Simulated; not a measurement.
# The complex Sb_Zn-S_F in KZnF3 (Pm-3m) at charge 0, part 2 of 2

One charge state (0) of a complex in KZnF3 (Pm-3m), run in a cell of 40 host atoms with 1 Zn and 1 F taken out and 1 Sb and 1 S put in.

Plane-wave PAW DFT, PBEsol; relaxation and single points of a defect supercell.

So far: Set-up; Relaxation, PBEsol.

## 3. Single point on the relaxed structure

Level of this step: plane-wave PAW DFT, PBEsol; single point of a neutral defect supercell on the structure relaxed with PBEsol.

This run also reports how far each state near the gap is spread.

q0.point/input.yaml

```yaml
crystal:
  checkpoint: "../q0.relax.run"
  host: checkpoint
basis:
  ecutwfc: 420
  xc_grid: 2
hamiltonian:
  xc: pbesol
kpoints:
  mp_grid: { grid: [1, 1, 1], shift: [0.25, 0.25, 0.25] }
scf:
  occupations: { method: fixed }
  max_iter: 80
output:
  forces: true
  eigenvalues: true
  charged_corrections:
    epsilon: 2.43
    static_epsilon: 9.94
    defect_position: [0.875, 0.25, 0.25]
  eigenstates: { localisation: true }
  populations: true
  band_densities: [{ bands: [v1, v1] }, { bands: [c1, c1] }]
  write_density: true
  write_potential: true
  volumetric_format: npy
checkpoint:
  read: "../q0.relax.run"
  write: "../q0.point.run"
  compress: false
  write_wavefunctions: false
  write_every: 100000
```

The run is started by

```
> dft run input.yaml --threads 2 --pin off --max-ram 3768MiB --backend cpu --events-out ev --progress --plain --runs-dir out
```

Numbers of over 12 decimals in the logs are rounded to 6 here.

Output:

```text
[...]
crystal.checkpoint: the structure is that of <dir>, a `relax` run, at its step 17: its result, under pbesol at a charge of 0 e; 40 atoms read, 0 with a starting moment; crystal.structure_sha256 for this input is
[...]
Crystal: 40 atoms, lattice volume = 532.195 Å³
Basis set: ecut = 420 eV, 10395 PW (Γ), exchange–correlation on 120×120×120 points (8 copies of the dense FFT grid, shifted against one another)
Bands: 209, of which v1, the nominal top of the filled ones, is band 169 counted from 1 (168 counted from 0)
Symmetry: 1 space group operations
[...]
k-points: 1
[...]
Stability of the state it starts from, as read at its close in the unpolarized treatment: not read negative (Ritz values of 1 − χ₀K, real part plus size of imaginary part, from 1.1 to 1.6, by its mixing steps under no symmetry)
[...]
SCF iter   1: F=—  HF=-60829.399191 eV  |F-HF|=—  |Δ(HF+E_count)|=         —  Δρ=3.63e-6  dr2=5.97e-8  ethr=5.58e-11  ⟨swp⟩=3.0  Hψ=515  notcnv=0
[...]
SCF iter   2: F=-60829.399191 eV  HF=-60829.399191 eV  |F-HF|=3.48e-9  |Δ(HF+E_count)|=   8.91e-9  Δρ=1.64e-6  dr2=1.81e-8  ethr=1.76e-11  ⟨swp⟩=8.0  Hψ=1249  notcnv=0
SCF 1 converged in 2 iterations: F = -60829.399191 eV  dr2 = 1.81e-8
[...]
SCF converged after 2 iterations
Free energy (F): -60829.399191 eV
[...]
Internal energy: -60829.399191 eV  (E = F + TS)
E sigma→0 (E₀):  -60829.399191 eV
Fermi energy:    5.752527 eV
[...]
--- Forces (eV/Å), atoms counted from 1 ---
  atom   1  K     -0.00007476     0.00377358     0.00085687
  atom   2  Zn     0.01183079     0.00058023     0.00180546
  atom   3  S     -0.00772798     0.00166776    -0.00397924
  [... 2 atoms left out ...]
  atom   6  K     -0.00415406     0.00566784    -0.00155062
  [... 4 atoms left out ...]
  atom  11  K     -0.00284752    -0.00236798     0.00111687
  [... 4 atoms left out ...]
  atom  16  K     -0.00319595    -0.00246193    -0.00041429
  [... 5 atoms left out ...]
  atom  22  Sb    -0.00152283    -0.00353547     0.01048340
  [... 1 atom left out ...]
  atom  24  F      0.00272148    -0.00379640    -0.00079277
  atom  25  F      0.00048101     0.00041287     0.00140749
  [... 4 atoms left out ...]
  atom  30  F      0.00177412    -0.00038527     0.00069081
  [... 3 atoms left out ...]
  atom  34  F     -0.00038917     0.00250977    -0.00245332
  [... 6 atoms left out ...]
  max |Σ_I F_I| component: 7.34e-5 eV/Å
--- Band table (eV) ---
[...]
--- Löwdin populations: 40 sites ---
  site symbol       q [e]
     0      K      8.2171
     1     Zn     10.5111
     2      S      6.7629
  [... 2 atoms left out ...]
     5      K      8.2130
  [... 4 atoms left out ...]
    10      K      8.2150
  [... 4 atoms left out ...]
    15      K      8.2068
  [... 5 atoms left out ...]
    21     Sb     13.5933
  [... 1 atom left out ...]
    23      F      7.6261
    24      F      7.6373
  [... 4 atoms left out ...]
    29      F      7.6141
  [... 3 atoms left out ...]
    33      F      7.6161
  [... 6 atoms left out ...]
  spilling = 0.004923 (of n_electrons = 338.000000)
--- Band densities, each state counted as filled ---
  window                                       electrons  max residual (eV)  cut levels
  bands: [v1, v1]                               2.000000             2.4e-9           0
  bands: [c1, c1]                               2.000000             8.3e-5           0
```

Elapsed: 11 s, on 2 threads of Arm Neoverse V1, shared host; peak memory 0.9 GiB.

From eigenstates.tsv, first k-point; energies on the run's zero. The participation number counts the atoms that a state is spread over, of 40; bands count from 0.

| spin | band | energy (eV) | occupation | participation | largest share on | share |
| --- | --- | --- | --- | --- | --- | --- |
| both | 163 | 4.203 | 2.00 | 16.2 | Zn17 | 0.12 |
| both | 164 | 4.303 | 2.00 | 16.7 | Zn12 | 0.13 |
| both | 165 | 4.360 | 2.00 | 13.3 | Zn7 | 0.16 |
| both | 166 | 5.324 | 2.00 | 2.5 | S3 | 0.63 |
| both | 167 | 5.508 | 2.00 | 2.0 | S3 | 0.70 |
| both | 168 | 5.753 | 2.00 | 7.1 | Sb22 | 0.25 |
| both | 169 | 9.460 | 0.00 | 22.9 | Sb22 | 0.13 |
| both | 170 | 9.919 | 0.00 | 8.6 | Sb22 | 0.28 |
| both | 171 | 10.169 | 0.00 | 12.2 | Sb22 | 0.23 |
| both | 172 | 10.549 | 0.00 | 13.5 | Sb22 | 0.18 |
| both | 173 | 11.179 | 0.00 | 22.6 | Zn7 | 0.11 |

Under PBEsol at one point at (¼, ¼, ¼), the highest filled state is spread over 7 of 40 atoms, and the lowest empty one, 3.71 eV above it, is spread over 23 of 40 atoms.

Valence electrons by atom (Löwdin), nearest atoms first, with the excess over far atoms of the same element, which can also hold differences between inequivalent host sites (the log counts sites from 0):

| atom | distance from the centre (Å) | electrons | excess |
| --- | --- | --- | --- |
| S3 | 1.17 | 6.763 | - |
| Sb22 | 1.21 | 13.593 | - |
| F30 | 2.20 | 7.614 | -0.105 |
| F34 | 2.35 | 7.616 | -0.103 |
| F24 | 2.55 | 7.626 | -0.093 |
| F25 | 2.64 | 7.637 | -0.082 |
| K16 | 3.11 | 8.207 | 0.004 |
| Zn2 | 3.11 | 10.511 | 0.054 |

Smooth density of the highest filled band in the ac plane at fractional y = 0.250, through the centre, with atoms of Zn and S and F and Sb within 0.45 Å of it.

Ten steps, logarithmic in the rise over the least value, from '_' (-0.38 × 1e-1 Å⁻³) to '@' (6.17 × 1e-1 Å⁻³), each cell a mean:
```
==============++++==============++============
==============================================
==============================================
==============================================
==============================================
==================================++==========
==================================++==========
==============================================
==============================================
========++====================================
========++**++================================
========++**====================++**==========
==================++**++==========++==========
================++##%%**++====================
==================**%%@@%%====++++++==========
++========++**++====**@@##==****++++====++++++
++========####++====++++==++##**----++==++####
++++++++==****============**##**__--++==**####
==****++================++**####++++++==**####
==****++================++**####**++====++**++
==++++====================++++++++============
============++++==============================
============****++==============++++==========
```
Columns run along a (8.1 Å), rows up along c (8.1 Å). Atoms in or near the plane, at fractional coordinates: Zn at (0.26, 0.27), S at (0.00, 0.20), F at (0.31, 0.00), Zn at (0.25, 0.76), F at (0.00, 0.78), F at (0.20, 0.52), Sb at (0.73, 0.24), F at (0.47, 0.36), Zn at (0.75, 0.74), F at (0.50, 0.72), F at (0.77, 0.50).

Smooth density of the lowest empty band in the ac plane at fractional y = 0.250, through the centre, with atoms of Zn and S and F and Sb within 0.45 Å of it.

Ten even steps from '_' (-0.01 Å⁻³) to '@' (0.10 Å⁻³), each cell a mean:
```
............::==::..............--::..........
..............................................
........::::..................................
......::::::::::::............................
--::......__..::::............::......::....--
==::......____........--==....::..__..::....==
........::............::::....::..__..::::....
..............................::::::::::::....
................................::::::::......
........----..................................
........::==......................====........
........::......................::@@@@::......
..................................----........
....................::--........::::::........
..................::##==......--==++++==::....
----................==::......::--==**++::..::
**++::....::::..................------==::..--
++==::..................::::--::==--..::....--
::....................::::==++==--::........::
......................::--==****==::..........
......................::::--====--::..........
........................::::::::..............
............----..............................
```
Columns run along a (8.1 Å), rows up along c (8.1 Å). Atoms in or near the plane, at fractional coordinates: Zn at (0.26, 0.27), S at (0.00, 0.20), F at (0.31, 0.00), Zn at (0.25, 0.76), F at (0.00, 0.78), F at (0.20, 0.52), Sb at (0.73, 0.24), F at (0.47, 0.36), Zn at (0.75, 0.74), F at (0.50, 0.72), F at (0.77, 0.50).

Electrostatic potential energy in the ac plane at fractional y = 0.250, through the centre, with atoms of Zn and S and F and Sb within 0.45 Å of it. With pseudopotentials it is smooth inside the atoms' cores, unlike the true potential.

Values in eV, 12 rows by 16 columns, each cell a mean:
```
 12  11  11   8 -13 -19   4  11  11  11   9  -6   1  10  12  12
 -4   8   6  -6 -10   1   9  11  11  11   8   0  -2   5   9   0
-34  -6  -6 -30 -34 -18   4 -13 -20   1  -4 -27 -31 -15   2 -29
 -4   7   1 -18 -23  -8   5 -24 -31  -4  -3 -26 -30 -13   6  -1
 12  11   5  -7   2   9  11   9   7  10   8   2  -2   5  10  11
 11  11 -18 -36 -16  11  12  12  11  11  11  -7 -28  -8  10  11
 11  11   3 -10   2  10   8  -5   2  10   9  -2 -19  -3  11  11
 10  10   6  -7 -13  -2 -11 -35 -25   6   0  -8  -6   3   9  10
-14  -2  -4 -29 -35 -22   0  -5   1   1 -17 -21 -21 -12   2  -8
-28 -19   0 -15 -22  -9   6  10   9   1 -16 -21 -21 -12  -6 -28
-14  -1   8   8   4   3  10  11  10   7   0  -7  -5   3   5  -8
 10  11  11   8 -24 -31  -2  11  11  10   9   2   5  10  11  10
```
Columns run along a (8.1 Å; values clipped at the 3rd and 97th percentile), rows up along c (8.1 Å). Atoms in or near the plane, at fractional coordinates: Zn at (0.26, 0.27), S at (0.00, 0.20), F at (0.31, 0.00), Zn at (0.25, 0.76), F at (0.00, 0.78), F at (0.20, 0.52), Sb at (0.73, 0.24), F at (0.47, 0.36), Zn at (0.75, 0.74), F at (0.50, 0.72), F at (0.77, 0.50).

From the caveats of place-levels on the PBEsol run of this state at one point at (¼, ¼, ¼), each cut to its opening words:

- charge 0: its alignment with the host at atomic sites is doubtful: the mean over the far sites moves by +0.1550 eV from their farther parts to their nearer, more than [...]
- charge 0: its displacements don't fall off away from the defect: farther atoms stand 0.061 Å off the host's places

## 4. Outcome

- charge: 0
- total moment: none, the run has no spin polarisation
- energy gained in the first finished relaxation of this state as set up: 3.91 eV, from the randomly displaced start
- largest displacement from the ideal sites: 0.97 Å
- atoms nearest to the centre: S 1.17, Sb 1.21, F 2.20, F 2.35, F 2.55, F 2.64 Å
- highest filled state at the first k-point: spread over 7 of 40 atoms
- lowest empty state at the first k-point: 3.71 eV above it, spread over 23 of 40 atoms

At charge 0 the cell relaxes by 3.91 eV from its start (a figure that depends in part on that start) in its first finished relaxation; after the last one (PBEsol) atoms stand up to 0.97 Å from the ideal sites; at the first k-point the highest filled state is spread over 7 of 40 atoms and the lowest empty one lies 3.71 eV above it. place-levels (PBEsol) holds charge 0 at 0 μB, and puts (+1/0) at 1.34 eV and (0/−1) at 4.35 eV (with band filling) above the valence top, with a gap of 3.71 eV. The energy fell by 3.912 eV from the randomly displaced start; against the sites as typed, F23 ends farthest off, by 0.97 Å, once the mean shift is taken out. What this leaves open: one k-point off the zone centre stands for the whole zone; the images are only 8.1 Å apart; PBEsol makes the gap too small and tends to spread out bound carriers; spin–orbit coupling, which can matter with heavy atoms, is left out.

[Logs are printed without paths, hosts, clocks, repeated set-up lines and the standing remarks that a program may print on its own settings, such as how far it seeks lower states.]

[Hosts, paths, dates, database ids (printed as entryN), source tags and the programs' standing remarks are cut or masked in the printed files.]

[A defect's name tells the site on which it was built; relaxed atoms can leave that site.]

[For some hosts the program warned that the k-mesh of the response run may be too coarse for force constants and the static dielectric constant; such warnings are not shown here.]
